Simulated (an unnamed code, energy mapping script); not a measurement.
# GdSe: J from the energies of magnetic orders, part 2 of 2

Aim: the exchange couplings of GdSe from the energies of a few collinear orders, and the ordering temperature that they give.

PBE with U = 6 eV on Gd f, ortho-atomic projectors; plane waves, U on orthogonalised atomic orbitals unless named otherwise, collinear spin, no spin–orbit coupling.

So far. Step 4 (Order 1: parallel, cell A of 4 atoms): The run ends ferromagnetic.

## 5. Compensated +− start in cell A (4 atoms)

This order reverses 6 of the 12 neighbours at 4.08 Å and 6 of the 6 neighbours at 5.77 Å, counted for an average magnetic atom.

Contents of input.yaml:

```yaml
crystal:
  lattice:
    - [0.0, -2.8855, -2.8855]
    - [-2.8855, 0.0, -2.8855]
    - [2.8855, 2.8855, -5.771]
  atoms:
    - { symbol: Gd, position: [0.5, 0.5, 0.5], spin: 7.0 }
    - { symbol: Gd, position: [0.0, 0.0, 0.0], spin: -7.0 }
    - { symbol: Se, position: [0.75, 0.75, 0.75] }
    - { symbol: Se, position: [0.25, 0.25, 0.25] }
magnetization:
  spin_polarized: true
kpoints:
  mp_grid: { grid: [8, 8, 8] }
hamiltonian:
  xc: pbe
  hubbard:
    sites:
      - { species: Gd, l: f, u_eff: 6.0 }
      - { site: 0, l: f, u_eff: 6.0, starting_ns: [{ spin: up, occupation_matrix: gd1_major }, { spin: down, occupation_matrix: gd1_minor }] }
      - { site: 1, l: f, u_eff: 6.0, starting_ns: [{ spin: up, occupation_matrix: gd1_minor }, { spin: down, occupation_matrix: gd1_major }] }
    projectors: ortho-atomic
    occupation_matrices:
      gd1_major:
        matrix:
          - [0.999, 0.0, 0.0, 0.0, 0.0, 0.0, 0.0]
          - [0.0, 0.999, 0.0, 0.0, 0.0, 0.0, 0.0]
          - [0.0, 0.0, 0.999, 0.0, 0.0, 0.0, 0.0]
          - [0.0, 0.0, 0.0, 0.999, 0.0, 0.0, 0.0]
          - [0.0, 0.0, 0.0, 0.0, 0.999, 0.0, 0.0]
          - [0.0, 0.0, 0.0, 0.0, 0.0, 0.999, 0.0]
          - [0.0, 0.0, 0.0, 0.0, 0.0, 0.0, 0.999]
      gd1_minor:
        matrix:
          - [0.008, 0.0, 0.0, 0.0, 0.0, 0.0, 0.0]
          - [0.0, 0.005, 0.0, 0.0, 0.0, -0.002, 0.0]
          - [0.0, 0.0, 0.005, 0.0, 0.0, 0.0, 0.002]
          - [0.0, 0.0, 0.0, 0.003, 0.0, 0.0, 0.0]
          - [0.0, 0.0, 0.0, 0.0, 0.002, 0.0, 0.0]
          - [0.0, -0.002, 0.0, 0.0, 0.0, 0.006, 0.0]
          - [0.0, 0.0, 0.002, 0.0, 0.0, 0.0, 0.006]
scf:
  occupations: { method: fermi_dirac, width: 0.05 }
output:
  eigenvalues: true
  write_density: true
  write_potential: true
  elf: true
  volumetric_format: npy
```

On the command line:

```sh
$ dft run input.yaml --threads 4 --pin off --max-ram 8192MiB --backend cpu --events-out ev --progress --plain --runs-dir out
```

Numbers of over 12 decimals in the logs are rounded to 6 here.

Log:

```text
[...]
Crystal: 4 atoms, lattice volume = 96.100 Å³
Basis set: ecut = 420 eV, 1901 PW (Γ)
Bands: 50, of which v1, the nominal top of the filled ones, is band 34 counted from 1 (33 counted from 0)
Symmetry: 4 space group operations
k-points: 150 of 512
[...]
Starting moments: Σ|m| = 14 μB on 2 of 4 sites
[...]
SCF iter   1: F=—  HF=-29611.333645 eV  |F-HF|=—  |Δ(HF+E_count)|=         —  Δρ=4.40e-2 (↑4.40e-2 ↓4.40e-2)  dr2=6.67e0  dr2_m=7.99e-1  M=0.000 μB ∫|m|=14.533 μB  β_m=1.00  ethr=3.10e-3  ⟨swp⟩=5.9  Hψ=25049  notcnv=0  defer=29
[...]
SCF iter  12: F=-29609.331007 eV  HF=-29609.331007 eV  |F-HF|=7.98e-9  |Δ(HF+E_count)|=   1.11e-7  Δρ=3.59e-6 (↑3.59e-6 ↓3.59e-6)  dr2=7.41e-8  dr2_m=5.98e-10  M=0.000 μB ∫|m|=14.784 μB  ethr=1.47e-10  ⟨swp⟩=9.3  Hψ=31504  notcnv=0
SCF 1 converged in 12 iterations: F = -29609.331007 eV  dr2 = 7.41e-8
[...]
SCF converged after 12 iterations
Magnetization: 0.0000 μB (34.0000 up, 34.0000 down)
Absolute magnetization: 14.7860 μB (∫|ρ↑−ρ↓|, with the PAW one-centre terms)
[...]
Per-site moments (μB) at R_I (Å): [(7.117570, 1.190269), (-7.117570, 1.19026875), (-2.1375456810468756e-16, 1.190269), (1.7250721625113502e-16, 1.19026875)]
Free energy (F): -29609.331007 eV
[...]
Internal energy: -29609.315053 eV  (E = F + TS)
E sigma→0 (E₀):  -29609.323030 eV
Entropy (-TS):   -0.015953 eV (-3.988 meV/atom)
Fermi energy:    14.515001 eV
[...]
--- Specified on-site occupations, and those of the state reported ---
  electrons in the specified blocks: 14.0560 specified, 14.0705 found
[...]
--- Band table (eV; the first three rows and the last of 300) ---
  k-point 0 ↑: bands = [... 30 lower, 11.6495, 11.6574, 11.6574, 14.3178, 14.3178, 14.3262, 15.2209, 15.2209, ... 12 higher]
  k-point 1 ↑: bands = [... 30 lower, 11.3715, 11.5199, 11.5199, 14.3698, 14.3897, 14.3897, 15.4049, 15.4049, ... 12 higher]
  k-point 2 ↑: bands = [... 30 lower, 10.7440, 11.1905, 11.1905, 14.4195, 14.5744, 14.5744, 15.6137, 15.8676, ... 12 higher]
  k-point 149 ↓: bands = [... 30 lower, 9.7990, 10.1379, 10.2847, 13.8312, 14.5445, 16.5052, 16.5631, 16.6213, ... 12 higher]
Occupation matrices written to <dir>
```

Wall time 14 s (4 threads of Arm Neoverse V2, shared host); peak memory 1.3 GiB.

Spin moment in the sphere by atom:

```csv
atom,spin moment in the sphere (μB)
Gd1,7.12
Gd2,-7.12
Se3,0.00
Se4,0.00
```

The run ends antiferromagnetic, 23.07 meV a magnetic atom below the parallel order of its cell (energies taken at zero occupation width, not the printed F).

Spin density in the ac plane at fractional y = 0.000, with atoms of Gd within 0.2 Å of it.

Ten even steps from '_' (-14 e/Å³) to '@' (0 e/Å³), each cell a mean:
```
::==%%@@@@@@@@@@@@@@@@@@%%++
####@@@@@@@@@@@@@@@@@@@@@@%%
@@@@@@@@@@@@@@@@@@@@@@@@@@@@
@@@@@@@@@@@@@@@@@@@@@@@@@@@@
@@@@@@@@@@@@@@@@@@@@@@@@@@@@
@@@@@@@@@@@@@@@@@@@@@@@@@@@@
@@@@@@@@@@@@@@@@@@@@@@@@@@@@
@@@@@@@@@@@@@@@@@@@@@@@@@@@@
@@@@@@@@@@@@@@@@@@@@@@@@@@@@
@@@@@@@@@@@@@@@@@@@@@@@@@@@@
@@@@@@@@@@@@@@@@@@@@@@@@@@@@
@@@@@@@@@@@@@@@@@@@@@@@@@@@@
@@@@@@@@@@@@@@@@@@@@@@@@@@@@
@@@@@@@@@@@@@@@@@@@@@@@@@@@@
@@@@@@@@@@@@@@@@@@@@@@@@@@@@
@@@@@@@@@@@@@@@@@@@@@@@@@@@@
@@@@@@@@@@@@@@@@@@@@@@@@@@@@
@@@@@@@@@@@@@@@@@@@@@@@@@@@@
@@@@@@@@@@@@@@@@@@@@@@@@@@@@
@@@@@@@@@@@@@@@@@@@@@@@@@@@@
@@@@@@@@@@@@@@@@@@@@@@@@@@@@
%%@@@@@@@@@@@@@@@@@@@@@@@@%%
==##@@@@@@@@@@@@@@@@@@@@##==
__==%%@@@@@@@@@@@@@@@@@@**::
```
Columns run along a (4.1 Å), rows up along c (7.1 Å). Atoms in or near the plane, at fractional coordinates: Gd at (0.00, 0.00).

ELF in the ac plane at fractional y = 0.000, with atoms of Gd within 0.2 Å of it. It is the smooth field of the valence electrons, not physical close to the nuclei.

Ten even steps from '0' (0.09) to '9' (0.83), each cell a mean:
```
57982001001698
99971023310389
88740146752026
34310278886201
00001589998730
00003689999863
20013689999985
31012578999986
21001357888875
20000135677654
10000011333322
00011000111111
11233221000000
23555543100000
35788876420001
46889988631001
36899999752001
25899999852000
01689999741000
10258898620022
64114777311478
98411354102799
79840011004897
27971000004895
```
Columns run along a (4.1 Å), rows up along c (7.1 Å). Atoms in or near the plane, at fractional coordinates: Gd at (0.00, 0.00).

## 6. Parallel start in cell B (4 atoms)

A new cell needs its own zero of energy.

This run holds the same structure in another cell (c 7.068 → 5.771 Å, α 73.2 → 90.0°, β 73.2 → 90.0°, γ 60.0 → 90.0°).

Edit input.yaml of step 5 so:

```diff
@@ -3,9 +3,9 @@
     - [0.0, -2.8855, -2.8855]
-    - [-2.8855, 0.0, -2.8855]
-    - [2.8855, 2.8855, -5.771]
+    - [0.0, 2.8855, -2.8855]
+    - [5.771, 0.0, 0.0]
   atoms:
     - { symbol: Gd, position: [0.5, 0.5, 0.5], spin: 7.0 }
-    - { symbol: Gd, position: [0.0, 0.0, 0.0], spin: -7.0 }
-    - { symbol: Se, position: [0.75, 0.75, 0.75] }
-    - { symbol: Se, position: [0.25, 0.25, 0.25] }
+    - { symbol: Gd, position: [0.0, 0.0, 0.0], spin: 7.0 }
+    - { symbol: Se, position: [0.5, 0.5, 0.0] }
+    - { symbol: Se, position: [0.0, 0.0, 0.5] }
 magnetization:
@@ -13,3 +13,3 @@
 kpoints:
-  mp_grid: { grid: [8, 8, 8] }
+  mp_grid: { grid: [7, 7, 5] }
 hamiltonian:
@@ -20,3 +20,3 @@
       - { site: 0, l: f, u_eff: 6.0, starting_ns: [{ spin: up, occupation_matrix: gd1_major }, { spin: down, occupation_matrix: gd1_minor }] }
-      - { site: 1, l: f, u_eff: 6.0, starting_ns: [{ spin: up, occupation_matrix: gd1_minor }, { spin: down, occupation_matrix: gd1_major }] }
+      - { site: 1, l: f, u_eff: 6.0, starting_ns: [{ spin: up, occupation_matrix: gd1_major }, { spin: down, occupation_matrix: gd1_minor }] }
     projectors: ortho-atomic
@@ -45,5 +45 @@
   eigenvalues: true
-  write_density: true
-  write_potential: true
-  elf: true
-  volumetric_format: npy
```

Log:

```text
[...]
Crystal: 4 atoms, lattice volume = 96.100 Å³
Basis set: ecut = 420 eV, 1875 PW (Γ)
Bands: 50, of which v1, the nominal top of the filled ones, is band 34 counted from 1 (33 counted from 0)
Symmetry: 16 space group operations
k-points: 48 of 245
[...]
Starting moments: Σ|m| = 14 μB on 2 of 4 sites
[...]
k-point 1 ↑: bands = [... 30 lower, 5.4426, 5.4502, 5.4502, 5.4504, 9.0805, 10.6613, 10.9404, 10.9404, ... 12 higher]
  k-point 2 ↑: bands = [... 30 lower, 5.4285, 5.4380, 5.4392, 5.4392, 8.8328, 9.3473, 10.9770, 10.9770, ... 12 higher]
  k-point 47 ↓: bands = [... 30 lower, 16.6159, 16.6259, 16.6293, 16.6387, 16.6404, 16.6410, 16.7306, 16.7331, ... 12 higher]
Occupation matrices written to <dir>
[key lines of the parts left out:]
SCF converged after 12 iterations
Magnetization: 14.4517 μB (41.2258 up, 26.7742 down)
Free energy (F): -29609.273797 eV
Fermi energy:    14.615638 eV
```

Run time: 8.9 s. Hardware: 4 threads; peak memory 0.69 GiB; 32 s of CPU time.

The run ends ferromagnetic. For each magnetic atom its energy differs from the parallel run of the first cell by 5.73 meV, an error that one common reference would have brought in.

## 7. Compensated +− start in cell B (4 atoms)

This order reverses 8 of the 12 neighbours at 4.08 Å and 0 of the 6 neighbours at 5.77 Å, counted for an average magnetic atom.

Edit input.yaml of step 6 so:

```diff
@@ -7,3 +7,3 @@
     - { symbol: Gd, position: [0.5, 0.5, 0.5], spin: 7.0 }
-    - { symbol: Gd, position: [0.0, 0.0, 0.0], spin: 7.0 }
+    - { symbol: Gd, position: [0.0, 0.0, 0.0], spin: -7.0 }
     - { symbol: Se, position: [0.5, 0.5, 0.0] }
@@ -20,3 +20,3 @@
       - { site: 0, l: f, u_eff: 6.0, starting_ns: [{ spin: up, occupation_matrix: gd1_major }, { spin: down, occupation_matrix: gd1_minor }] }
-      - { site: 1, l: f, u_eff: 6.0, starting_ns: [{ spin: up, occupation_matrix: gd1_major }, { spin: down, occupation_matrix: gd1_minor }] }
+      - { site: 1, l: f, u_eff: 6.0, starting_ns: [{ spin: up, occupation_matrix: gd1_minor }, { spin: down, occupation_matrix: gd1_major }] }
     projectors: ortho-atomic
```

Log:

```text
[...]
Crystal: 4 atoms, lattice volume = 96.100 Å³
Basis set: ecut = 420 eV, 1875 PW (Γ)
Bands: 50, of which v1, the nominal top of the filled ones, is band 34 counted from 1 (33 counted from 0)
Symmetry: 8 space group operations
k-points: 48 of 245
[...]
Starting moments: Σ|m| = 14 μB on 2 of 4 sites
[...]
k-point 1 ↑: bands = [... 30 lower, 10.9173, 11.4503, 11.4503, 12.4530, 14.1496, 14.8407, 14.8407, 15.1859, ... 12 higher]
  k-point 2 ↑: bands = [... 30 lower, 10.9353, 11.1537, 11.1537, 12.7717, 13.6216, 15.3303, 15.6786, 15.8505, ... 12 higher]
  k-point 47 ↓: bands = [... 30 lower, 9.7977, 9.9996, 10.0615, 14.5603, 14.6021, 16.2128, 16.2701, 16.5615, ... 12 higher]
Occupation matrices written to <dir>
[key lines of the parts left out:]
SCF converged after 12 iterations
Magnetization: 0.0000 μB (34.0000 up, 34.0000 down)
Free energy (F): -29609.283000 eV
Fermi energy:    14.594434 eV
```

Wall time 5.2 s (4 threads); peak memory 0.68 GiB.

The run ends antiferromagnetic, 5.28 meV a magnetic atom below the parallel order of its cell (energies taken at zero occupation width, not the printed F).

## 8. From energies to couplings

Each energy difference is a sum of couplings weighted by the pairs that the order reverses. A few near shells are fitted to the differences by least squares. Energies are those extrapolated to zero occupation width, not the free energies F.

The orders side by side; each is measured from the parallel order in the same cell and on the same mesh:

```csv
order,atoms,energy (meV a magnetic atom),moments (μB),moments kept as typed,"opposed neighbours at 4.08, 5.77 Å"
parallel in cell A,4,0.00,7.08,yes,"0, 0"
compensated +− in cell A,4,-23.07,7.12,yes,"6, 6"
parallel in cell B,4,0.00,7.08,yes,"0, 0"
compensated +− in cell B,4,-5.28,7.07,yes,"8, 0"
```

Couplings from the energies, with E = −Σ J e·e over ordered pairs:

```csv
pair,distance (Å),neighbours,J (meV)
Gd–Gd,4.08,12,-0.330
Gd–Gd,5.77,6,-1.59
```

These orders cannot tell some unfitted shells from fitted ones: the value at 4.08 Å holds J(4.08) + 2 J(7.07); other unfitted shells add to the values wholly or in part. No temperature is drawn.

Limits of this fit: the parallel runs differ by 5.7 meV between cells, so mesh or basis is not converged.

## 9. Outcome

| Property | Result |
| --- | --- |
| lowest order tried | compensated +− in cell A |
| largest fitted value (a combination of shells), Gd–Gd at 5.77 Å | -1.59 meV |

What this shows: Of the orders tried, GdSe prefers the order “compensated +− in cell A” under PBE+U (6 eV), with 6 of 12 neighbours at 4.08 Å and 6 of 6 neighbours at 5.77 Å opposed. Orders that were not tried, spirals among them, may lie lower. The largest fitted coupling is the Gd–Gd pair at 5.77 Å, antiferromagnetic at -1.6 meV, across a ligand at about 180°. The orders also reverse pairs at 7.07 Å, which are not fitted, so the fitted values hold their part too. No fitted order reverses the pairs at 8.16 Å, so their coupling is unknown and is set to zero in the model. 2 energy differences fix 2 couplings with none to spare, so the fit tests nothing. In the fitted orders moments change by up to 0.52 % against the parallel run of the same cell, so their size stays put. Every order is gapless on its mesh at this level. In a metal exchange reaches farther, and a short model of fixed moments is less apt; where the compound is in fact an insulator, these couplings come from a wrongly metallic state. With a near shell that the orders cannot separate, no temperature is given. The fit is in doubt: the parallel runs differ by 5.7 meV between cells, so mesh or basis is not converged. The couplings are then rough, the small ones most of all.

[Logs and program files are shortened in this print: banners, set-up blocks, solver, clock and traceback lines can be left out without a mark of their own.]

[Logs are printed without paths, hosts, clocks, repeated set-up lines and the standing remarks that a program may print on its own settings, such as how far it seeks lower states.]

[Hosts, paths, dates, database ids (printed as entryN), source tags and the programs' standing remarks are cut or masked in the printed files.]

[Where a cell is said to come from a database of computed structures, the database is the Materials Project.]
